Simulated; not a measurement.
**How many bands does the GW gap of TiO2 (C2/c) need?**

How do accuracy and time trade against each other in G0W0 on TiO2 (C2/c)?

Calculated with an electronic-structure code; G0W0 on LDA, plane waves, PAW; PAW set soft_1.

Most raw output is cut from this account.

### 1. Starting point

The structure is monoclinic, space group C2/c (No. 15). The conventional cell has a = 5.412 Å, b = 5.413 Å, c = 5.472 Å, α = 90.00°, β = 118.77°, γ = 90.00°. Nearest to Ti lie 6 O at 1.93 to 2.00 Å. Nearest to O lie 3 Ti at 1.93 to 2.00 Å. Farther neighbours and most contacts between anions are not listed.

As a file:

```cif
data_structure
_symmetry_space_group_name_H-M 'P 1'
_symmetry_Int_Tables_number 1
_cell_length_a 3.8273
_cell_length_b 3.8273
_cell_length_c 5.4720
_cell_angle_alpha 109.893
_cell_angle_beta 109.893
_cell_angle_gamma 90.013
_cell_volume 70.26
loop_
_atom_site_label
_atom_site_type_symbol
_atom_site_fract_x
_atom_site_fract_y
_atom_site_fract_z
_atom_site_occupancy
Ti1 Ti 0.13411 0.86589 0.25000 1
Ti2 Ti 0.86589 0.13411 0.75000 1
O3 O 0.33122 0.08876 0.66715 1
O4 O 0.66878 0.91124 0.33285 1
O5 O 0.91124 0.66878 0.83285 1
O6 O 0.08876 0.33122 0.16715 1
```

The cell and positions are those that the Materials Project relaxed with its own functionals (PBE, PBE+U or r2SCAN), kept fixed. This is not the form that TiO2 usually takes at ambient conditions.

### 2. 91 empty bands, screening to 69 eV

G0W0 replaces the xc potential by the self-energy, built once from these orbitals. Only a window of levels is corrected, while the sums run over the empty bands that the input names. This step takes PAW set soft_1 files.

Contents of input.yaml:

```yaml
crystal:
  lattice:
    - [2.706034, -2.706655, 0.0]
    - [2.706034, 2.706655, 0.0]
    - [-2.633531, 0.0, 4.796637]
  atoms:
    - { symbol: Ti, position: [0.13411, 0.86589, 0.25] }
    - { symbol: Ti, position: [0.86589, 0.13411, 0.75] }
    - { symbol: O, position: [0.331221, 0.088755, 0.667149] }
    - { symbol: O, position: [0.668779, 0.911245, 0.332851] }
    - { symbol: O, position: [0.911245, 0.668779, 0.832851] }
    - { symbol: O, position: [0.088755, 0.331221, 0.167149] }
kpoints:
  mp_grid: { grid: [6, 6, 4] }
hamiltonian:
  xc: lda
  pseudopotentials: { kind: paw, paw: { folder: soft_1 }, xc_functional: pbe }
scf:
  occupations: { method: fixed }
gw:
  n_empty_bands: 91
  ecut_chi: 69
  qp_bands: [v2, c2]
  qp_kpoints: band_edges
  screening: { model: contour_deformation }
```

On the command line:

```sh
dft run input.yaml --threads 3 --pin off --max-ram 92160MiB --backend cuda --events-out ev --progress --plain --runs-dir out --devices 1 --max-vram 13GiB
```

Run time: 50 s. Hardware: 1 × NVIDIA H100 80GB HBM3 (shared by 6 runs) with 3 threads of AMD EPYC 7R13 (Zen 3), shared host; peak memory 1.2 GiB.

This step gave:

| Quantity | Value |
| --- | --- |
| bands summed | 115 |
| RPA ε∞ on this mesh (eigenvalues) | 6.243, 6.942, 7.145 |
| plane waves in the screening matrix | 103 |
| q-points in the mesh | 144 |
| G0W0 gap on the mesh | 3.606 eV |
| k of the valence top | -0.5, -0.5, 0 |
| k of the conduction bottom | 0, 0, 0 |
| starting gap on the mesh | 1.977 eV |
| Z at the valence top | 0.7103 |
| Z at the conduction bottom | 0.7306 |
| least direct G0W0 gap on the computed points | 3.942 eV |

The gap on the mesh goes from 1.98 eV to 3.61 eV, a correction of +1.63 eV. Between the two edge states, bare exchange in place of the xc potential would open the gap by 12.67 eV, and correlation takes back 11.04 eV.

### 3. 258 empty bands, screening to 138 eV

Another rung: the empty bands reach about as high as the screening cutoff, so the two stay in balance.

input.yaml, as its differences from that of step 2:

```diff
@@ -20,4 +20,4 @@
 gw:
-  n_empty_bands: 91
-  ecut_chi: 69
+  n_empty_bands: 258
+  ecut_chi: 138
   qp_bands: [v2, c2]
```

Run time: 70 s. Hardware: 1 × NVIDIA H100 80GB HBM3 (shared by 6 runs) with 3 threads; peak memory 1.8 GiB; 2.1 min of CPU time.

This step gave:

* bands summed: 282
* RPA ε∞ on this mesh (eigenvalues): 6.156, 6.853, 7.050
* plane waves in the screening matrix: 269
* q-points in the mesh: 144
* G0W0 gap on the mesh: 3.529 eV
* k of the valence top: -0.5, -0.5, 0
* k of the conduction bottom: 0, 0, 0
* starting gap on the mesh: 1.977 eV
* Z at the valence top: 0.7015
* Z at the conduction bottom: 0.7252
* least direct G0W0 gap on the computed points: 3.877 eV

Against the run with 6×6×4 mesh, 91 empty bands, screening to 69 eV, PAW set soft_1 files, the gap moves by −0.08 eV.

### 4. 556 empty bands, screening to 230 eV

input.yaml, as its differences from that of step 3:

```diff
@@ -20,4 +20,4 @@
 gw:
-  n_empty_bands: 258
-  ecut_chi: 138
+  n_empty_bands: 556
+  ecut_chi: 230.0
   qp_bands: [v2, c2]
```

Run time: 6.3 min. Hardware: 1 × NVIDIA H100 80GB HBM3 (shared by 6 runs) with 3 threads; peak memory 3.8 GiB; 12 min of CPU time.

Numbers from this step:

| Item | Value |
| --- | --- |
| bands summed | 580 |
| RPA ε∞ on this mesh (eigenvalues) | 6.129, 6.830, 7.025 |
| plane waves in the screening matrix | 563 |
| G0W0 gap on the mesh | 3.574 eV |
| k of the valence top | -0.5, -0.5, 0 |
| k of the conduction bottom | 0, 0, 0 |
| starting gap on the mesh | 1.977 eV |
| least direct G0W0 gap on the computed points | 3.926 eV |

Against the run with 6×6×4 mesh, 258 empty bands, screening to 138 eV, PAW set soft_1 files, the gap moves by +0.05 eV.

### 5. Changing the k mesh: 4×4×4 mesh, 258 empty bands, screening to 138 eV, PAW set soft_1 files

A second mesh at equal bands and cutoff isolates the sampling error. Bands and cutoff differ from the step before, so it is read against an earlier run that matches them.

input.yaml, as its differences from that of step 4:

```diff
@@ -13,3 +13,3 @@
 kpoints:
-  mp_grid: { grid: [6, 6, 4] }
+  mp_grid: { grid: [4, 4, 4] }
 hamiltonian:
@@ -20,4 +20,4 @@
 gw:
-  n_empty_bands: 556
-  ecut_chi: 230.0
+  n_empty_bands: 258
+  ecut_chi: 138
   qp_bands: [v2, c2]
```

Wall time 22 s (1 × NVIDIA H100 80GB HBM3 (shared by 6 runs) with 3 threads); peak memory 1.4 GiB.

This step gave:

* bands summed: 282
* RPA ε∞ on this mesh (eigenvalues): 6.199, 7.125, 7.290
* plane waves in the screening matrix: 269
* G0W0 gap on the mesh: 3.523 eV
* k of the valence top: -0.5, -0.5, 0
* k of the conduction bottom: 0, 0, 0
* starting gap on the mesh: 1.974 eV
* least direct G0W0 gap on the computed points: 3.875 eV

Against the run with 6×6×4 mesh, 258 empty bands, screening to 138 eV, PAW set soft_1 files, the gap moves by −0.006 eV.

### 6. Changing the frequency model: 6×6×4 mesh, 258 empty bands, screening to 138 eV, plasmon pole, PAW set soft_1 files

A plasmon pole stands in for the full frequency dependence of the screening; this run shows what that costs in accuracy.

input.yaml, as its differences from that of step 5:

```diff
@@ -13,3 +13,3 @@
 kpoints:
-  mp_grid: { grid: [4, 4, 4] }
+  mp_grid: { grid: [6, 6, 4] }
 hamiltonian:
@@ -24,2 +24,2 @@
   qp_kpoints: band_edges
-  screening: { model: contour_deformation }
+  screening: { model: godby_needs }
```

Elapsed: 2.3 min, on 1 × NVIDIA H100 80GB HBM3 (shared by 6 runs) with 3 threads; peak memory 2.3 GiB.

Numbers from this step:

| Quantity | Value |
| --- | --- |
| bands summed | 282 |
| plasmon-pole fit frequency | 30.69 eV |
| RPA ε∞ on this mesh (eigenvalues) | 6.156, 6.853, 7.050 |
| plane waves in the screening matrix | 269 |
| G0W0 gap on the mesh | 3.547 eV |
| k of the valence top | -0.5, -0.5, 0 |
| k of the conduction bottom | 0, 0, 0 |
| starting gap on the mesh | 1.977 eV |
| least direct G0W0 gap on the computed points | 3.906 eV |

Against the run with 6×6×4 mesh, 258 empty bands, screening to 138 eV, PAW set soft_1 files, the gap moves by +0.018 eV.

### 7. Changing the files: 6×6×4 mesh, 258 empty bands, screening to 138 eV, hard PAW files

Other atomic data (hard PAW) test the pseudisation: the cutoff goes from 420 to 930 eV, with the same valence electrons.

This step: G0W0 on LDA, plane waves, PAW.

input.yaml, as its differences from that of step 6:

```diff
@@ -16,3 +16,3 @@
   xc: lda
-  pseudopotentials: { kind: paw, paw: { folder: soft_1 }, xc_functional: pbe }
+  pseudopotentials: { kind: paw, source: dft }
 scf:
@@ -24,2 +24,2 @@
   qp_kpoints: band_edges
-  screening: { model: godby_needs }
+  screening: { model: contour_deformation }
```

Elapsed: 5.9 min, on 1 × NVIDIA H100 80GB HBM3 (shared by 6 runs) with 3 threads; peak memory 2.6 GiB; 11 min of CPU time.

This step gave:

| Item | Value |
| --- | --- |
| bands summed | 282 |
| RPA ε∞ on this mesh (eigenvalues) | 6.157, 6.855, 7.051 |
| plane waves in the screening matrix | 269 |
| G0W0 gap on the mesh | 3.531 eV |
| k of the valence top | -0.5, -0.5, 0 |
| k of the conduction bottom | 0, 0, 0 |
| starting gap on the mesh | 1.971 eV |
| least direct G0W0 gap on the computed points | 3.883 eV |

Against the run with 6×6×4 mesh, 258 empty bands, screening to 138 eV, PAW set soft_1 files, the gap moves by +0.003 eV.

### 8. Convergence and cost

Times are wall times on 1 × NVIDIA H100 80GB HBM3 (shared by 6 runs) with 3 threads of AMD EPYC 7R13 (Zen 3), shared host, good to a factor of about two.

```tsv
mesh	files	frequency	bands summed	cutoff (eV)	start (eV)	G0W0 (eV)	time	host memory (GiB)
6×6×4	PAW set soft_1	contour deformation	115	69	1.977	3.606	50 s	1.2
6×6×4	PAW set soft_1	contour deformation	282	138	1.977	3.529	70 s	1.8
6×6×4	PAW set soft_1	contour deformation	580	230	1.977	3.574	6.3 min	3.8
4×4×4	PAW set soft_1	contour deformation	282	138	1.974	3.523	22 s	1.4
6×6×4	PAW set soft_1	plasmon pole	282	138	1.977	3.547	2.3 min	2.3
6×6×4	hard PAW	contour deformation	282	138	1.971	3.531	5.9 min	2.6
```

The parts of the quasiparticle energy at the two band edges (eV; QP = start + Σx + Σc − Vxc):

```tsv
run	edge	start	Σx	Σc	Vxc	Z	QP
115 bands	valence top	6.46	-25.57	4.77	-20.97	0.71	6.64
115 bands	conduction bottom	8.44	-13.06	-6.27	-21.13	0.73	10.24
282 bands	valence top	6.46	-25.57	4.48	-20.97	0.70	6.34
282 bands	conduction bottom	8.44	-13.06	-6.64	-21.13	0.73	9.87
580 bands	valence top	6.46	-25.57	4.28	-20.97	0.70	6.14
580 bands	conduction bottom	8.44	-13.06	-6.79	-21.13	0.72	9.72
```

### 9. What came out

```json
{
 "115 bands, 69 eV": "3.606 eV",
 "282 bands, 138 eV": "3.529 eV",
 "580 bands, 230 eV": "3.574 eV",
 "mesh and start": "6×6×4, LDA"
}
```

What this shows: From 115 to 580 bands the gap moves by −0.03 eV while the time grows 7.6-fold. Σc changes by −0.49 eV at the valence top and −0.52 eV at the conduction bottom, so the levels themselves move more than the gap between them. The gap turns back along the series, so no limit is drawn from it. On the 4×4×4 mesh in place of 6×6×4 the gap differs by −0.01 eV, of which −0.003 eV is already in the start. The plasmon-pole model gives +0.02 eV against contour deformation, 1 % of the correction, and saved no time in this program. Hard PAW files move the gap by +0.003 eV at equal bands and cutoff, −0.01 eV of it in the start. The 6×6×4 mesh misses a band edge: over a band path and its finer mesh (run apart) the LDA gap is 1.94 eV, so the G0W0 gap over the zone may lie about 0.04 eV below its value on the mesh.

[Paths, hosts, dates, memory and timing lines, banners, echoed tables and standing remarks are left out of the program output.]

[Logs are printed without paths, hosts, clocks, repeated set-up lines and the standing remarks that a program may print on its own settings, such as how far it seeks lower states.]

[Runs of the session that timed out or met a known fault of the program may be left out.]

[Cells called generated may have been cut or substituted from an entry of the Crystallography Open Database or the Materials Project.]

[Hosts, paths, dates, database ids (printed as entryN), source tags and the programs' standing remarks are cut or masked in the printed files.]
